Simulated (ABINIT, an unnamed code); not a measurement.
## Converging GW for AlPO4 (I-4) in ABINIT

Wanted: a converged G0W0 gap of AlPO4 (I-4), or an estimate of the limit.

Method: LDA and many-body steps on it, plane waves, in ABINIT 10.8.3.

This is a report of a sequence of runs, with most program output left out.

## (1) Set-up

The structure is tetragonal, space group I-4 (No. 82). The conventional cell has a = 5.021 Å, b = 5.021 Å, c = 7.378 Å, α = 90.00°, β = 90.00°, γ = 90.00°. Nearest to Al lie 4 O at 1.73 Å. P has 4 O at 1.52 Å nearest. Nearest to O lie 1 P at 1.52 Å and 1 Al at 1.73 Å. Farther neighbours and most contacts between anions are not listed.

The cell and positions are those that the Materials Project relaxed with its own functionals (PBE, PBE+U or r2SCAN), kept fixed.

## (2) Empty states on the mesh, 4×4×4 mesh, 321 bands

This step: ABINIT 10.8.3; DFT, LDA, plane waves, norm-conserving pseudopotentials.

The sums over transitions need many empty states on a uniform mesh; this step solves for them.

run.abi

```
acell 3*1.0 Angstrom
rprim 
  -2.510356154100 2.510356154100 3.689080783300
  2.510356154100 -2.510356154100 3.689080783300
  2.510356154100 2.510356154100 -3.689080783300
ntypat 3
znucl 13 15 8
natom 6
typat 1 2 3 3 3 3
xred 
  0.000000000000 0.000000000000 0.000000000000
  0.750000000000 0.250000000000 0.500000000000
  0.961978630000 0.598111740000 0.824924340000
  0.862945710000 0.038021370000 0.636133110000
  0.773187400000 0.137054290000 0.175075660000
  0.401888260000 0.226812600000 0.363866890000
pp_dirpath "pseudos"
pseudos "Al.upf, P.upf, O.upf"
ecut 36
ngkpt 4 4 4
nshiftk 1
shiftk 0 0 0
kptopt 1
chksymbreak 0
iscf -2
irdden 1
istwfk *1
nband 321
nbdbuf 28
tolwfr 1e-09
nstep 60
prtvol 0
indata_prefix "in"
outdata_prefix "out"
tmpdata_prefix "tmp"
```

The run is started by

```bash
$ OMP_NUM_THREADS=1 mpirun -n 8 abinit run.abi > log
```

It took 2.6 min on 8 MPI ranks of AMD EPYC 9R45, shared host; peak memory 1.3 GiB.

Numbers from this step:

```yaml
gap: 5.674 eV
k_of_the_valence_top: 0, 0, 0
k_of_the_conduction_bottom: 0, 0, 0
least_direct_gap: 5.674 eV
k_points_computed: 14
lowest_point_of_the_top_converged_band_above_the_valence_top: 114.6563 eV
```

On this mesh the gap is 5.674 eV.

The density comes from a self-consistent run that is not shown.

## (3) Screening, 4×4×4 mesh, 50 bands, screening to 76.2 eV

The RPA dielectric matrix is built and inverted for each q.

This step: RPA screening on LDA, plane waves, norm-conserving pseudopotentials.

Changes to run.abi since step 2:

```diff
@@ -24,10 +24,11 @@
 chksymbreak 0
-iscf -2
-irdden 1
 istwfk *1
-nband 321
-nbdbuf 28
-tolwfr 1e-09
-nstep 60
-prtvol 0
+occopt 1
+irdwfk 1
+optdriver 3
+nband 50
+ecuteps 2.8
+inclvkb 2
+awtr 1
+symchi 1
 indata_prefix "in"
```

It took 30 s on 8 MPI ranks; peak memory 4.3 GiB.

This step gave:

| Item | Value |
| --- | --- |
| ε∞ with local fields, on this mesh, along the program's q direction | 2.070 |
| the same without local fields | 2.238 |
| plasma frequency | 21.78 eV |
| plane waves in the screening matrix | 145 |

Local fields lower ε∞ by 7 %.

## (4) 50 bands, 76.2 eV

The self-energy is evaluated for the states that the input lists, and the levels follow from it, in one-shot runs by the linearised quasiparticle equation.

This step: G0W0 on LDA, plane waves, norm-conserving pseudopotentials.

Changes to run.abi since step 3:

```diff
@@ -27,8 +27,15 @@
 irdwfk 1
-optdriver 3
+optdriver 4
 nband 50
+gwcalctyp 0
+ecutsigx 36
+symsigma 1
+nkptgw 1
+kptgw 
+  0.0000000000 0.0000000000 0.0000000000
+bdgw 
+  15 18
 ecuteps 2.8
-inclvkb 2
-awtr 1
-symchi 1
+irdscr 1
+ppmodel 1
 indata_prefix "in"
```

The job ended after 3.7 s (8 MPI ranks; peak memory 3.2 GiB; 28 s of CPU time).

This step gave:

- G0W0 gap on the points computed: 8.884 eV
- starting gap on the mesh: 5.674 eV
- k of the valence top: 0, 0, 0
- k of the conduction bottom: 0, 0, 0
- Z at the valence top: 0.821
- Z at the conduction bottom: 0.886
- least direct G0W0 gap on the computed points: 8.884 eV

The gap on the mesh goes from 5.67 eV to 8.88 eV, a correction of +3.21 eV.

## (5) Screening, 4×4×4 mesh, 129 bands, screening to 141.5 eV

This step: RPA screening on LDA, plane waves, norm-conserving pseudopotentials.

Changes to run.abi since step 4:

```diff
@@ -27,15 +27,8 @@
 irdwfk 1
-optdriver 4
-nband 50
-gwcalctyp 0
-ecutsigx 36
-symsigma 1
-nkptgw 1
-kptgw 
-  0.0000000000 0.0000000000 0.0000000000
-bdgw 
-  15 18
-ecuteps 2.8
-irdscr 1
-ppmodel 1
+optdriver 3
+nband 129
+ecuteps 5.2
+inclvkb 2
+awtr 1
+symchi 1
 indata_prefix "in"
```

Run time: 94 s. Hardware: 8 MPI ranks; peak memory 6 GiB; 13 min of CPU time.

Numbers from this step:

- ε∞ with local fields, on this mesh, along the program's q direction: 2.070
- the same without local fields: 2.293
- plasma frequency: 21.78 eV
- plane waves in the screening matrix: 347

## (6) 129 bands, 141.5 eV

This step: G0W0 on LDA, plane waves, norm-conserving pseudopotentials.

Changes to run.abi since step 5:

```diff
@@ -27,8 +27,15 @@
 irdwfk 1
-optdriver 3
+optdriver 4
 nband 129
+gwcalctyp 0
+ecutsigx 36
+symsigma 1
+nkptgw 1
+kptgw 
+  0.0000000000 0.0000000000 0.0000000000
+bdgw 
+  15 18
 ecuteps 5.2
-inclvkb 2
-awtr 1
-symchi 1
+irdscr 1
+ppmodel 1
 indata_prefix "in"
```

Wall time 6.6 s (8 MPI ranks); peak memory 4.2 GiB; 51 s of CPU time.

This step gave:

```
G0W0 gap on the points computed              : 8.822 eV
starting gap on the mesh                     : 5.674 eV
k of the valence top                         : 0, 0, 0
k of the conduction bottom                   : 0, 0, 0
Z at the valence top                         : 0.816
Z at the conduction bottom                   : 0.881
least direct G0W0 gap on the computed points : 8.822 eV
```

Against G0W0 in ABINIT (4×4×4 mesh, 50 bands, screening to 76.2 eV, Godby-Needs plasmon pole), the gap moves by −0.062 eV.

## (7) Screening, 4×4×4 mesh, 293 bands, screening to 217.7 eV

This step: RPA screening on LDA, plane waves, norm-conserving pseudopotentials.

Changes to run.abi since step 6:

```diff
@@ -27,15 +27,8 @@
 irdwfk 1
-optdriver 4
-nband 129
-gwcalctyp 0
-ecutsigx 36
-symsigma 1
-nkptgw 1
-kptgw 
-  0.0000000000 0.0000000000 0.0000000000
-bdgw 
-  15 18
-ecuteps 5.2
-irdscr 1
-ppmodel 1
+optdriver 3
+nband 293
+ecuteps 8
+inclvkb 2
+awtr 1
+symchi 1
 indata_prefix "in"
```

Wall time 4.6 min (8 MPI ranks); peak memory 9.6 GiB; 36 min of CPU time.

This step gave:

```yaml
eps_infinity_with_local_fields_on_this_mesh_along_the_program_s_q_direction: 2.066
the_same_without_local_fields: 2.301
plasma_frequency: 21.78 eV
plane_waves_in_the_screening_matrix: 661
```

## (8) 293 bands, 217.7 eV

This step: G0W0 on LDA, plane waves, norm-conserving pseudopotentials.

Changes to run.abi since step 7:

```diff
@@ -27,8 +27,15 @@
 irdwfk 1
-optdriver 3
+optdriver 4
 nband 293
+gwcalctyp 0
+ecutsigx 36
+symsigma 1
+nkptgw 1
+kptgw 
+  0.0000000000 0.0000000000 0.0000000000
+bdgw 
+  15 18
 ecuteps 8
-inclvkb 2
-awtr 1
-symchi 1
+irdscr 1
+ppmodel 1
 indata_prefix "in"
```

Elapsed: 28 s, on 8 MPI ranks; peak memory 9.9 GiB.

Numbers from this step:

```yaml
g0w0_gap_on_the_points_computed: 8.993 eV
starting_gap_on_the_mesh: 5.674 eV
k_of_the_valence_top: 0, 0, 0
k_of_the_conduction_bottom: 0, 0, 0
least_direct_g0w0_gap_on_the_computed_points: 8.993 eV
```

Against G0W0 in ABINIT (4×4×4 mesh, 129 bands, screening to 141.5 eV, Godby-Needs plasmon pole), the gap moves by +0.171 eV.

## (9) Side by side

Times are wall times on 8 MPI ranks of AMD EPYC 9R45, shared host, good to a factor of about two. A run's time includes the screening step that it read.

```csv
run,mesh,bands,screening cutoff (eV),DFT gap (eV),gap on the mesh (eV),direct (eV),ε∞ used,time
"50 bands, 76.2 eV",4×4×4,50,76.2,5.674,8.884,8.884,2.07,34 s
"129 bands, 141.5 eV",4×4×4,129,141.5,5.674,8.822,8.822,2.07,1.7 min
"293 bands, 217.7 eV",4×4×4,293,217.7,5.674,8.993,8.993,2.07,5 min
```

## (10) What came out

```json
{
  "50 bands, 76.2 eV": "8.884 eV",
  "129 bands, 141.5 eV": "8.822 eV",
  "293 bands, 217.7 eV": "8.993 eV",
  "known limits": "not at the basis limit"
}
```

What this shows: From the first rung to the last the gap moves by +0.11 eV for 8.9 times the time. The gap turns back along the series, so no limit is drawn from it. In the G0W0 runs levels were corrected at 1 k point alone, so a gap called «on the mesh» is the least over those, and an edge elsewhere would be missed.

[Paths, hosts, dates, memory and timing lines, banners, echoed tables and standing remarks are left out of the program output.]

[Logs are printed without paths, hosts, clocks, repeated set-up lines and the standing remarks that a program may print on its own settings, such as how far it seeks lower states.]

[Runs of the session that timed out or met a known fault of the program may be left out.]

[Hosts, paths, dates, database ids (printed as entryN), source tags and the programs' standing remarks are cut or masked in the printed files.]

[G0W0 gaps are taken among the corrected bands and points alone; a level outside them can change the order at an edge.]

[Where the unnamed code stands beside ABINIT at settings called matched, ABINIT's density can come from a denser mesh and the files from another edition; pairs whose starting gaps differed by over 0.03 eV were left out, so agreement reads better than it is.]
